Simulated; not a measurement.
# The vacancy V_O in SrO (Fm-3m) at charge 0, part 2 of 2

Wanted: the geometry of V_O at charge 0 in SrO (Fm-3m), and the states that it brings. We take a cell of 24 host atoms with 1 O taken out.

Plane-wave PAW DFT, r2SCAN; relaxation and single points of a defect supercell.

So far: The starting structure; Relaxation, r2SCAN.

**3. Levels and charges at this geometry**

Level of this step: plane-wave PAW DFT, r2SCAN; single point of a neutral defect supercell on the structure relaxed with r2SCAN; PAW set soft_1.

Defect states can disperse in a cell of this size, so the energy is taken again at a 2×2×2 shifted mesh, on the relaxed structure. This run also reports how far each state near the gap is spread.

The sampling is now a 2×2×2 shifted mesh.

q0.point/input.yaml

```yaml
crystal:
  checkpoint: "../q0.relax.run"
  host: checkpoint
basis:
  ecutwfc: 500
  xc_grid: 2
hamiltonian:
  xc: r2scan
  pseudopotentials: { kind: paw, paw: { folder: soft_1 } }
kpoints:
  mp_grid: { grid: [2, 2, 2], shift: [0.5, 0.5, 0.5] }
scf:
  occupations: { method: fermi_dirac, width: 0.01 }
  max_iter: 100
output:
  forces: true
  eigenvalues: true
  charged_corrections:
    epsilon: 3.86
    static_epsilon: 21.43
    defect_position: [0.5, 0.5, 0.666667]
  eigenstates: { localisation: true }
  populations: true
  band_densities: [{ bands: [v1, v1] }, { bands: [c1, c1] }]
  write_density: true
  write_potential: true
  volumetric_format: npy
  elf: true
checkpoint:
  read: "../q0.relax.run"
  write: "../q0.point.run"
  compress: false
  write_wavefunctions: false
  write_every: 100000
```

The run is started by

```sh
$ dft run input.yaml --threads 4 --pin off --max-ram 7536MiB --backend cpu --events-out ev --progress --plain --runs-dir out
```

Numbers of over 12 decimals in the logs are rounded to 6 here.

Log:

```text
[...]
crystal.checkpoint: the structure is that of <dir>, a `relax` run, at its step 6: its result, under r2scan at a charge of 0 e; 23 atoms read, 0 with a starting moment; crystal.structure_sha256 for this input is
[...]
Crystal: 23 atoms, lattice volume = 412.229 Å³
Basis set: ecut = 500 eV, 10419 PW (Γ), exchange–correlation on 108×108×160 points (8 copies of the dense FFT grid, shifted against one another)
Bands: 116, of which v1, the nominal top of the filled ones, is band 93 counted from 1 (92 counted from 0)
Symmetry: 1 space group operations
[...]
k-points: 4 of 8 (time reversal used)
[...]
Stability of the state it starts from, as read at its close in the unpolarized treatment: not read negative (Ritz values of 1 − χ₀K, real part plus size of imaginary part, from 1.0 to 1.6, by its mixing steps under no symmetry)
[...]
SCF iter   7: F=-48951.940850 eV  HF=-48951.940850 eV  |F-HF|=3.68e-9  |Δ(HF+E_count)|=   1.44e-7  Δρ=4.32e-6  dr2=9.62e-8  dr2_τ=1.23e-8  ethr=5.38e-11  ⟨swp⟩=14.0  Hψ=4294  notcnv=0
SCF 1 converged in 7 iterations: F = -48951.940850 eV  dr2 = 9.62e-8
[...]
SCF converged after 7 iterations
Free energy (F): -48951.940850 eV
[...]
Internal energy: -48951.940850 eV  (E = F + TS)
E sigma→0 (E₀):  -48951.940850 eV
Fermi energy:    11.044920 eV
[...]
--- Forces (eV/Å), atoms counted from 1 ---
  atom   1  Sr    -0.00927307    -0.00713176    -0.00413375
  atom   2  O      0.09486530     0.09383546    -0.06496662
  [... 2 atoms left out ...]
  atom   5  Sr    -0.01078696    -0.01019163     0.05288998
  atom   6  O     -0.00258549    -0.00017462     0.00106681
  [... 2 atoms left out ...]
  atom   9  Sr     0.09805141     0.12680046    -0.01693854
  [... 1 atom left out ...]
  atom  11  Sr    -0.12827038    -0.09932735     0.01803341
  atom  12  O      0.00106195    -0.00142677     0.00002662
  [... 2 atoms left out ...]
  atom  15  Sr     0.12436258     0.09892106    -0.01933258
  [... 1 atom left out ...]
  atom  17  Sr    -0.09741755    -0.12640276     0.01801756
  atom  18  O     -0.00097571     0.00064374     0.00124819
  [... 1 atom left out ...]
  atom  20  O      0.05041581     0.04850349     0.02056107
  atom  21  Sr     0.00962300     0.01007046    -0.05249167
  [... 2 atoms left out ...]
  max |Σ_I F_I| component: 1.39e-3 eV/Å
--- Band table (eV) ---
[...]
[... further k-points left out ...]
--- Löwdin populations: 23 sites ---
  site symbol       q [e]
     0     Sr      8.3388
     1      O      7.3827
  [... 2 atoms left out ...]
     4     Sr      8.4872
     5      O      7.3880
  [... 2 atoms left out ...]
     8     Sr      8.4848
  [... 1 atom left out ...]
    10     Sr      8.4848
    11      O      7.3894
  [... 2 atoms left out ...]
    14     Sr      8.4849
  [... 1 atom left out ...]
    16     Sr      8.4849
    17      O      7.3894
  [... 1 atom left out ...]
    19      O      7.3850
    20     Sr      8.4871
  [... 2 atoms left out ...]
  spilling = 0.020490 (of n_electrons = 186.000000)
--- Band densities, each state counted as filled ---
  window                                       electrons  max residual (eV)  cut levels
  bands: [v1, v1]                               2.000000             3.5e-9           0
  bands: [c1, c1]                               2.000000             4.5e-4           0
```

It took 22 s on 4 threads of Arm Neoverse V1, shared host; peak memory 1.4 GiB.

The column dr2 measures how far the density is from self-consistency, as an energy; F and HF (Harris–Foulkes) agree once it is small.

Under r2SCAN at a 2×2×2 shifted mesh the largest force component on this structure is 0.13 eV/Å, so it isn't at rest in these settings.

From eigenstates.tsv, first k-point; energies on the run's zero. The participation number counts the atoms that a state is spread over, of 23; bands count from 0.

```csv
spin,band,energy (eV),occupation,participation,largest share on,share
both,87,7.036,2.00,6.3,O6,0.30
both,88,7.048,2.00,5.8,O6,0.33
both,89,7.092,2.00,7.5,O12,0.17
both,90,7.169,2.00,7.9,O12,0.15
both,91,7.221,2.00,6.9,O12,0.17
both,92,10.450,2.00,9.0,Sr5,0.13
both,93,11.431,0.00,20.9,Sr7,0.06
both,94,12.009,0.00,19.9,Sr11,0.07
both,95,12.180,0.00,19.9,Sr1,0.08
both,96,12.392,0.00,16.7,Sr5,0.10
both,97,12.466,0.00,16.6,Sr21,0.10
```

Under r2SCAN at the first k-point of a 2×2×2 shifted mesh, the highest filled state is spread over 9 of 23 atoms, and the lowest empty one, 0.98 eV above it, is spread over 21 of 23 atoms.

Valence electrons by atom (Löwdin), nearest atoms first, with the excess over far atoms of the same element, which can also hold differences between inequivalent host sites (the log counts sites from 0):

```
atom  distance from the centre (Å)  electrons  excess
 Sr5                          2.63      8.487   0.147
Sr21                          2.63      8.487   0.147
Sr17                          2.65      8.485   0.145
Sr11                          2.65      8.485   0.145
Sr15                          2.65      8.485   0.145
 Sr9                          2.65      8.485   0.145
  O6                          3.65      7.388   0.005
 O12                          3.65      7.389   0.006
```

Smooth density of the highest filled band in the ac plane at fractional y = 0.500, through the centre, with atoms of O within 0.45 Å of it.

Ten steps, logarithmic in the rise over the least value, from '0' (0.00 Å⁻³) to '9' (0.11 Å⁻³), each cell a mean:
```
55200000145300000002
22101222112200000000
00023445432000000000
00235667765421000000
01246788887653100000
01246789999876420000
32246789999987641122
65235789999998753246
55313678999999864225
11112467899999875311
00000235788998875310
00000013567787765310
00000000235566654200
00000000001233332000
20000000244101110034
41000000145300000035
33100000134200000002
12210000012100000000
00110000001100000000
00000000000000000000
00000000000000000000
00000000111100001111
10000000023100000123
43000000244200000023
```
Columns run along a (7.3 Å), rows up along c (10.9 Å). Atoms in or near the plane, at fractional coordinates: O at (0.00, 0.00), O at (0.00, 0.33), O at (0.00, 0.67), O at (0.50, 0.00), O at (0.50, 0.33).

Smooth density of the lowest empty band in the ac plane at fractional y = 0.500, through the centre, with atoms of O within 0.45 Å of it.

Values in units of 1e-3 Å⁻³, 13 rows by 16 columns, each cell a mean:
```
2.5 1.7 1.7 3.8 6.0 5.4 3.1 3.1 3.0 1.7 1.3 2.8 4.7 4.2 2.4 2.0
2.5 2.3 2.8 4.2 6.3 7.7 6.5 4.2 2.9 2.7 3.1 3.7 5.0 6.1 5.3 3.6
3.1 4.4 5.9 6.0 4.9 3.9 3.4 3.4 4.2 6.0 7.5 6.9 4.9 3.4 3.0 2.8
1.9 2.2 4.8 7.1 6.1 3.4 1.3 0.6 1.3 3.6 6.9 8.6 6.3 2.7 1.1 1.4
3.3 1.3 2.3 5.6 7.9 6.6 3.4 1.0 0.3 1.0 3.3 6.2 7.3 4.9 2.2 2.4
1.7 1.6 2.0 4.0 7.2 8.6 6.7 3.9 2.2 1.7 2.5 4.1 6.2 6.7 4.7 2.5
3.6 4.5 5.2 5.0 4.8 5.0 4.8 4.3 4.4 5.3 6.2 5.9 5.0 4.4 3.9 3.4
1.8 2.9 4.9 5.5 3.7 2.0 1.4 1.3 1.9 3.6 6.4 7.4 5.1 2.5 1.4 1.3
4.4 1.9 2.0 4.0 4.4 2.6 1.8 5.0 6.8 3.5 2.4 4.2 4.7 2.8 1.8 3.6
1.5 1.5 1.8 3.7 6.5 7.0 4.5 2.8 2.2 1.5 1.7 3.1 5.3 5.6 3.5 1.9
3.2 3.5 4.1 4.7 5.8 7.0 6.6 5.2 4.5 4.7 5.0 4.9 5.2 5.7 5.1 3.8
2.3 3.9 6.0 6.2 4.3 2.8 2.4 2.5 3.3 5.2 7.7 7.7 5.1 2.9 2.1 1.8
3.5 2.0 2.9 4.7 4.2 2.2 2.0 4.6 5.3 2.7 3.2 5.2 4.7 2.3 1.4 3.0
```
Columns run along a (7.3 Å), rows up along c (10.9 Å). Atoms in or near the plane, at fractional coordinates: O at (0.00, 0.00), O at (0.00, 0.33), O at (0.00, 0.67), O at (0.50, 0.00), O at (0.50, 0.33).

ELF in the ac plane at fractional y = 0.500, through the centre, with atoms of O within 0.45 Å of it. It is the smooth field of the valence electrons, not physical close to the nuclei.

Values, 13 rows by 16 columns, each cell a mean:
```
0.71 0.79 0.68 0.22 0.04 0.10 0.44 0.71 0.71 0.80 0.68 0.24 0.04 0.11 0.45 0.72
0.31 0.38 0.32 0.13 0.04 0.04 0.05 0.15 0.31 0.39 0.32 0.13 0.03 0.03 0.04 0.13
0.16 0.05 0.04 0.04 0.12 0.32 0.44 0.41 0.26 0.08 0.04 0.03 0.06 0.22 0.33 0.30
0.72 0.54 0.18 0.05 0.17 0.63 0.93 0.97 0.92 0.67 0.26 0.06 0.10 0.52 0.78 0.75
0.60 0.79 0.65 0.19 0.07 0.33 0.79 0.97 0.99 0.98 0.78 0.29 0.07 0.24 0.64 0.72
0.56 0.62 0.53 0.19 0.04 0.04 0.14 0.45 0.70 0.76 0.66 0.30 0.07 0.04 0.09 0.33
0.07 0.06 0.06 0.04 0.04 0.09 0.13 0.12 0.10 0.11 0.11 0.07 0.05 0.10 0.13 0.11
0.60 0.31 0.07 0.03 0.11 0.47 0.71 0.71 0.60 0.31 0.07 0.03 0.09 0.46 0.70 0.72
0.58 0.77 0.54 0.11 0.06 0.37 0.75 0.68 0.58 0.77 0.52 0.11 0.05 0.37 0.75 0.69
0.73 0.76 0.66 0.23 0.04 0.05 0.23 0.57 0.72 0.76 0.64 0.23 0.04 0.05 0.23 0.57
0.13 0.19 0.17 0.07 0.03 0.05 0.05 0.06 0.13 0.18 0.16 0.07 0.03 0.05 0.05 0.06
0.38 0.13 0.04 0.04 0.08 0.35 0.55 0.54 0.38 0.13 0.04 0.04 0.08 0.37 0.56 0.55
0.66 0.71 0.35 0.06 0.08 0.46 0.79 0.70 0.66 0.71 0.35 0.06 0.08 0.48 0.79 0.69
```
Columns run along a (7.3 Å), rows up along c (10.9 Å). Atoms in or near the plane, at fractional coordinates: O at (0.00, 0.00), O at (0.00, 0.33), O at (0.00, 0.67), O at (0.50, 0.00), O at (0.50, 0.33).

From the caveats of place-levels on the r2SCAN run of this state at a 2×2×2 shifted mesh, each cut to its opening words:

- charge 0: its alignment with the host at atomic sites is doubtful: the mean over the far sites moves by +0.1231 eV from their farther parts to their nearer, more than [...]
- charge 0: its displacements don't fall off away from the defect: farther atoms stand 0.018 Å off the host's places

**4. Results**

```yaml
charge: 0
total_moment: none, the run has no spin polarisation
energy_gained_in_the_first_finished_relaxation_of_this_state_as_set_up: 0.36 eV, from the randomly displaced start
largest_displacement_from_the_ideal_sites: 0.07 Å
atoms_nearest_to_the_centre: Sr 2.63, Sr 2.63, Sr 2.65, Sr 2.65, Sr 2.65, Sr 2.65 Å
highest_filled_state_at_the_first_k_point: spread over 9 of 23 atoms
lowest_empty_state_at_the_first_k_point: 0.98 eV above it, spread over 21 of 23 atoms
```

**Reading.** At charge 0 the cell relaxes by 0.36 eV from its start (a figure that depends in part on that start) in its first finished relaxation; after the last one (r2SCAN) atoms stand up to 0.07 Å from the ideal sites; at the first k-point the highest filled state is spread over 9 of 23 atoms and the lowest empty one lies 0.98 eV above it. place-levels (r2SCAN) holds charge 0 at 0 μB, and puts (+1/0) at 3.27 eV and (0/−1) at 3.80 eV (with band filling) above the valence top, with a gap of 3.80 eV. The energy fell by 0.363 eV from the randomly displaced start; against the sites as typed, Sr11 ends farthest off, by 0.07 Å, once the mean shift is taken out. Keep in mind: the images are only 7.3 Å apart; r2SCAN makes the gap too small and tends to spread out bound carriers; force components of up to 0.13 eV/Å remain in a run at the final settings.

[Logs are printed without paths, hosts, clocks, repeated set-up lines and the standing remarks that a program may print on its own settings, such as how far it seeks lower states.]

[Hosts, paths, dates, database ids (printed as entryN), source tags and the programs' standing remarks are cut or masked in the printed files.]

[A defect's name tells the site on which it was built; relaxed atoms can leave that site.]

[For some hosts the program warned that the k-mesh of the response run may be too coarse for force constants and the static dielectric constant; such warnings are not shown here.]
